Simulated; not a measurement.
# Charge state +1 of Sr_Al in Al2O3 (R-3c), part 2 of 2

How does the lattice of Al2O3 (R-3c) respond to Sr_Al at charge +1, and which states lie at the filling edge? The model is a cell of 80 host atoms with 1 Al taken out and 1 Sr put in.

Plane-wave PAW DFT, PBEsol; relaxation and single points of a defect supercell at fixed charge in a uniform background.

So far: The structure; Relaxing the atoms, PBEsol.

### Step 2. Relaxing the atoms, PBEsol (continued)

Level of this step: plane-wave PAW DFT, PBEsol; relaxation of all atoms of a defect supercell at fixed charge in a uniform background; PAW set soft_1.

The steps of the relaxation:

```csv
step,energy less that of the first step (eV),largest force component (eV/Å)
1,0.0000,10.7443
2,-6.9371,4.6616
3,-9.6188,2.2336
4,-10.2986,1.0657
5,-10.3449,0.5212
6,-10.3811,0.4065
7,-10.4239,0.0490
8,-10.4244,0.0292
9,-10.4246,0.0046
```

The atoms that moved most (Å, from the sites as typed, ahead of the random displacement):

```csv
atom,dx,dy,dz,length
Sr2,0.000,0.000,0.479,0.479
O49,0.466,-0.023,0.022,0.468
O26,-0.214,0.415,0.023,0.468
O20,-0.253,-0.393,0.023,0.467
O57,-0.034,0.040,-0.106,0.118
O65,-0.017,-0.049,-0.106,0.118
O38,0.051,0.009,-0.106,0.118
O80,0.086,-0.054,-0.058,0.117
```

The largest force component ends at 0.0046 eV/Å, within the tolerance of 0.02 eV/Å. The energy fell by 10.42 eV, counted from the randomly displaced start.

Neighbours of Sr2 at the end:

```csv
atom,distance (Å)
O26,2.162
O49,2.162
O20,2.162
O25,2.423
O47,2.423
O18,2.424
O57,2.911
O65,2.911
O38,2.911
```

### Step 3. Levels and charges at this geometry

Defect states can disperse in a cell of this size, so the energy is taken again at a 2×2×2 shifted mesh, on the relaxed structure. This run also reports how far each state near the gap is spread, and the spin density at the nuclei.

The sampling is now a 2×2×2 shifted mesh.

Input file qp1_M2.point/input.yaml:

```yaml
crystal:
  checkpoint: "../qp1_M2.relax.run"
  host: checkpoint
total_charge: 1
basis:
  ecutwfc: 420
  xc_grid: 2
hamiltonian:
  xc: pbesol
  pseudopotentials: { kind: paw, paw: { folder: soft_1 }, xc_functional: pbe }
kpoints:
  mp_grid: { grid: [2, 2, 2], shift: [0.5, 0.5, 0.5] }
magnetization:
  spin_polarized: true
  initial_magnetization: 2
  spin_locking: { lock_magnetization: hard }
scf:
  occupations: { method: fermi_dirac, width: 0.01 }
  max_iter: 100
output:
  forces: true
  eigenvalues: true
  charged_corrections:
    epsilon: [3.29, 3.29, 3.26]
    static_epsilon: [9.66, 9.66, 11.75]
    defect_position: [0.426023, 0.426023, 0.426023]
  eigenstates: { localisation: true }
  populations: true
  efg: {}
checkpoint:
  read: "../qp1_M2.relax.run"
  write: "../qp1_M2.point.run"
  compress: false
  write_wavefunctions: false
  write_every: 100000
```

Command:

```sh
$ dft run input.yaml --threads 4 --pin off --max-ram 7536MiB --backend cpu --events-out ev --progress --plain --runs-dir out
```

Numbers of over 12 decimals in the logs are rounded to 6 here.

What it wrote:

```text
[...]
crystal.checkpoint: the structure is that of <dir>, a `relax` run, at its step 9: its result, under pbesol at a charge of 1 e; 80 atoms read, 0 with a starting moment; crystal.structure_sha256 for this input is
Sr: output.efg is read without spin–orbit coupling, which moves field gradients at and beside such atoms by some per cent and up to a factor of two; PAW files take it under magnetization.noncollinear and magnetization.spin_orbit
[...]
Crystal: 80 atoms, lattice volume = 684.717 Å³
Basis set: ecut = 420 eV, 13355 PW (Γ), exchange–correlation on 144×144×144 points (8 copies of the dense FFT grid, shifted against one another)
Bands: 276, of which v1, the nominal top of the filled ones, is band 195 counted from 1 (194 counted from 0)
Symmetry: 1 space group operations
[...]
k-points: 4 of 8 (time reversal used)
[...]
Stability of the state it starts from, as read at its close in the collinear treatment: not read negative (Ritz values of 1 − χ₀K, real part plus size of imaginary part, from 1.1 to 1.7, by its mixing steps under no symmetry); [...]
Starting moments: Σ|m| = 2 μB on 80 of 80 sites; this step starts from the density that it was given
[...]
iter 1 solved again at ethr=3.08e-6 eV; its pass at ethr=3.10e-3 eV (dr2=1.20e-2 eV) is discarded
[...]
SCF iter  10: F=-46800.700180 eV  HF=-46800.700180 eV  |F-HF|=2.26e-10  |Δ(HF+E_count)|=   6.40e-9  Δρ=3.93e-7 (↑3.14e-7 ↓3.93e-7)  dr2=2.48e-9  dr2_m=2.48e-10  M=2.000 μB ∫|m|=2.135 μB  ethr=7.46e-12  ⟨swp⟩=3.0  Hψ=4782  notcnv=0
SCF 1 converged in 10 iterations: F = -46800.700180 eV  dr2 = 2.48e-9
[...]
SCF converged after 10 iterations
[...]
Magnetization: 2.0000 μB (196.0000 up, 194.0000 down)
Absolute magnetization: 2.1353 μB (∫|ρ↑−ρ↓|, with the PAW one-centre terms)
[...]
Per-site moments (μB) at R_I (Å): [(-0.000473166, 0.779273), (0.051880, 0.891828), (-7.975325497697568e-5, 0.766983), [... 77 left out ...]
Free energy (F): -46800.700180 eV
[...]
Internal energy: -46800.699745 eV  (E = F + TS)
E sigma→0 (E₀):  -46800.699963 eV
Entropy (-TS):   -0.000435 eV (-0.005 meV/atom)
Fermi energy:    8.015503 (↑ 11.018076, ↓ 8.015503) eV
[...]
--- Forces (eV/Å), atoms counted from 1 ---
  atom   1  Al     0.00096415     0.00013343     0.07490368
  atom   2  Sr     0.00088012    -0.00136112    -0.14603960
  [... 15 atoms left out ...]
  atom  18  O     -0.03097879    -0.04771520    -0.05598737
  [... 1 atom left out ...]
  atom  20  O     -0.07235121    -0.00491713     0.05227877
  [... 4 atoms left out ...]
  atom  25  O     -0.02472924     0.05016151    -0.05778958
  atom  26  O      0.03205255     0.06520270     0.05466980
  [... 6 atoms left out ...]
  atom  33  Al    -0.00711310     0.01185119     0.00244370
  [... 13 atoms left out ...]
  atom  47  O      0.05802300    -0.00464124    -0.05717882
  [... 1 atom left out ...]
  atom  49  O      0.03993429    -0.06047016     0.05404188
  [... 3 atoms left out ...]
  atom  53  Al    -0.00773443    -0.00811753     0.00198966
  [... 27 atoms left out ...]
  max |Σ_I F_I| component: 7.49e-6 eV/Å
--- PAW observables at the nuclei: V_zz in 10²¹ V/m², potentials from the cell's mean, atoms counted from 1 ---
  atom   1  Al V_zz =    +0.357381   η = 0.0060   by run symmetry: allowed
            electrostatic potential = -1232.119078 V   contact ρ = 10081.467188 e/Å³   contact ρ_s (e/Å³): all electrons -0.024414, valence -0.024874
  atom   2  Sr V_zz =    +2.540663   η = 0.0019   by run symmetry: allowed
[...]
atom  18  O  V_zz =    -3.346294   η = 0.9855   by run symmetry: allowed
[...]
atom  20  O  V_zz =    +3.787915   η = 0.8007   by run symmetry: allowed
[...]
atom  25  O  V_zz =    -3.345584   η = 0.9861   by run symmetry: allowed
[...]
atom  26  O  V_zz =    +3.788229   η = 0.8009   by run symmetry: allowed
[...]
atom  33  Al V_zz =    +0.937614   η = 0.4651   by run symmetry: allowed
[...]
atom  47  O  V_zz =    -3.344628   η = 0.9865   by run symmetry: allowed
[...]
atom  49  O  V_zz =    +3.791020   η = 0.8009   by run symmetry: allowed
[...]
atom  53  Al V_zz =    +0.937557   η = 0.4670   by run symmetry: allowed
[...]
F Makov-Payne    = n/a  (the rows are of the electrons' constant alone; dft place-levels tells what screens the charge)
[...]
--- Band table (eV; the first three rows and the last of 8) ---
[...]
[... further k-points left out ...]
--- Löwdin populations: 80 sites ---
  site symbol       q [e]    m [muB]
     0     Al      1.7824    -0.0032
     1     Sr      8.0058     0.0428
  [... 15 atoms left out ...]
    17      O      6.8081     0.0695
  [... 1 atom left out ...]
    19      O      6.7442     0.2881
  [... 4 atoms left out ...]
    24      O      6.8081     0.0695
    25      O      6.7443     0.2881
  [... 6 atoms left out ...]
    32     Al      1.7723    -0.0076
  [... 13 atoms left out ...]
    46      O      6.8081     0.0696
  [... 1 atom left out ...]
    48      O      6.7442     0.2883
  [... 3 atoms left out ...]
    52     Al      1.7723    -0.0076
  [... 27 atoms left out ...]
  spilling = 0.008189 (of n_electrons = 390.000000)
```

It took 2.5 min on 4 threads of Arm Neoverse V1, shared host; peak memory 4.1 GiB.

The column dr2 measures how far the density is from self-consistency, as an energy; F and HF (Harris–Foulkes) agree once it is small.

Under PBEsol at a 2×2×2 shifted mesh the largest force component on this structure is 0.15 eV/Å, so it isn't at rest in these settings.

From eigenstates.tsv, first k-point; energies on the run's zero. The participation number counts the atoms that a state is spread over, of 80; bands count from 0.

```csv
spin,band,energy (eV),occupation,participation,largest share on,share
down,188,7.571,1.00,25.6,O26,0.09
down,189,7.579,1.00,37.2,O35,0.05
down,190,7.585,1.00,43.7,O66,0.04
down,191,7.758,1.00,33.3,O18,0.07
down,192,7.778,1.00,20.3,O18,0.11
down,193,7.841,1.00,11.7,O47,0.16
down,194,8.287,0.00,11.5,O20,0.13
down,195,8.315,0.00,11.9,O49,0.13
down,196,14.195,0.00,77.3,O38,0.02
down,197,15.654,0.00,77.3,O16,0.02
down,198,16.259,0.00,10.1,Sr2,0.29
up,190,7.543,1.00,38.9,O66,0.05
up,191,7.574,1.00,31.5,O76,0.05
up,192,7.666,1.00,37.1,O6,0.06
up,193,7.727,1.00,11.8,O18,0.16
up,194,7.851,1.00,23.4,O18,0.10
up,195,7.859,1.00,21.5,O25,0.09
up,196,14.174,0.00,77.4,O38,0.02
up,197,15.633,0.00,77.4,O16,0.02
up,198,16.218,0.00,9.8,Sr2,0.29
up,199,16.233,0.00,9.8,Sr2,0.29
up,200,16.329,0.00,25.4,Sr2,0.16
```

Under PBEsol at the first k-point of a 2×2×2 shifted mesh, the highest filled state is spin up, spread over 22 of 80 atoms, and the lowest empty one, 0.43 eV above it, is spin down, spread over 11 of 80 atoms.

Löwdin populations of the atoms near the centre, and their excess over far atoms of the same element, which can also hold differences between inequivalent host sites (the log counts sites from 0):

```csv
atom,distance from the centre (Å),electrons,excess
Sr2,0.48,8.006,-
O18,2.07,6.808,0.040
O25,2.08,6.808,0.040
O47,2.08,6.808,0.040
O20,2.30,6.744,-0.024
O49,2.30,6.744,-0.024
O26,2.30,6.744,-0.024
Al1,2.56,1.782,0.048
```

The largest moments in the atoms' spheres: O49 0.24, O20 0.24, O26 0.24, O76 0.20, O80 0.20, O79 0.20 μB.

Contact couplings A = (2/3) μ0 ge μB gN μN ρs / (2S h), for each element's most abundant magnetic isotope:

```csv
atom,isotope,distance from the centre (Å),contact spin density (e/Å³),A (MHz)
Al71,27Al,5.78,-0.159,-13.7
O49,17O,2.30,0.202,-9.1
O26,17O,2.30,0.201,-9.0
O20,17O,2.30,0.201,-9.0
O76,17O,4.26,0.123,-5.5
O79,17O,4.26,0.123,-5.5
O80,17O,4.26,0.123,-5.5
Al54,27Al,3.56,-0.0631,-5.5
Al34,27Al,3.56,-0.0631,-5.5
Al64,27Al,3.56,-0.0631,-5.5
```

From the caveats of place-levels on the PBEsol run of this state at a 2×2×2 shifted mesh, each cut to its opening words:

- charge +1 (2 μB): it parts from the run at its places by a charge that spreads by about 2.1 Å along one vector (1.4 Å or more is wide), by its potential at epsilon [3.29, 3.29, [...]
- charge +1 (2 μB): its alignment with the host at atomic sites is doubtful: the mean over the far sites moves by -0.0851 eV from their farther parts to their nearer, more than [...]
- charge +1 (2 μB): the far atoms show a dipole or second moment of the defect's charge, for which the correction takes or leaves out 0.191 eV: further moments aren't read, and [...]
- charge +1 (2 μB): its displacements don't fall off away from the defect: farther atoms stand 0.025 Å off the host's places

### Step 4. What came out

| Quantity | Value |
| --- | --- |
| charge | +1 |
| total moment | 2.00 μB, locked in the input |
| energy gained in the first finished relaxation of this state as set up | 10.42 eV, from the randomly displaced start |
| largest displacement from the ideal sites | 0.48 Å |
| neighbours of Sr2 | O 2.16, O 2.16, O 2.16, O 2.42, O 2.42, O 2.42 Å |
| correction by place-levels, image charge and alignment (PBEsol) | 0.40 eV |
| move of Sr2 off its site | 0.48 Å |
| highest filled state at the first k-point | spin up, spread over 22 of 80 atoms |
| lowest empty state at the first k-point | 0.43 eV above it, spin down, spread over 11 of 80 atoms |
| largest moment in an atom's sphere | 0.24 μB on O49; 2 others come within a tenth of that |
| largest contact hyperfine coupling | -13.7 MHz (27Al, Al71) |

What this shows: At charge +1 the cell relaxes by 10.42 eV from its start (a figure that depends in part on that start) in its first finished relaxation; after the last one (PBEsol) atoms stand up to 0.48 Å from the ideal sites; at the first k-point the highest filled state is spread over 22 of 80 atoms and the lowest empty one lies 0.43 eV above it. place-levels (PBEsol) holds charge +1 at 2 μB (lowest) and 0 μB (0.10 eV over the lowest), and puts (+1/0) at 0.27 eV above the valence top, with a gap of 6.04 eV. The energy fell by 10.425 eV from the randomly displaced start; against the sites as typed, Sr2 ends farthest off, by 0.48 Å. Against a neutral run at the same places, place-levels reads the difference in charge as wide (2.14 Å where it is widest against the cell, wide from 1.36 Å); the carrier so read can be that of either run. Limits: PBEsol makes the gap too small and tends to spread out bound carriers; force components of up to 0.15 eV/Å remain in a run at the final settings.

[Logs are printed without paths, hosts, clocks, repeated set-up lines and the standing remarks that a program may print on its own settings, such as how far it seeks lower states.]

[Hosts, paths, dates, database ids (printed as entryN), source tags and the programs' standing remarks are cut or masked in the printed files.]

[A defect's name tells the site on which it was built; relaxed atoms can leave that site.]

[For some hosts the program warned that the k-mesh of the response run may be too coarse for force constants and the static dielectric constant; such warnings are not shown here.]
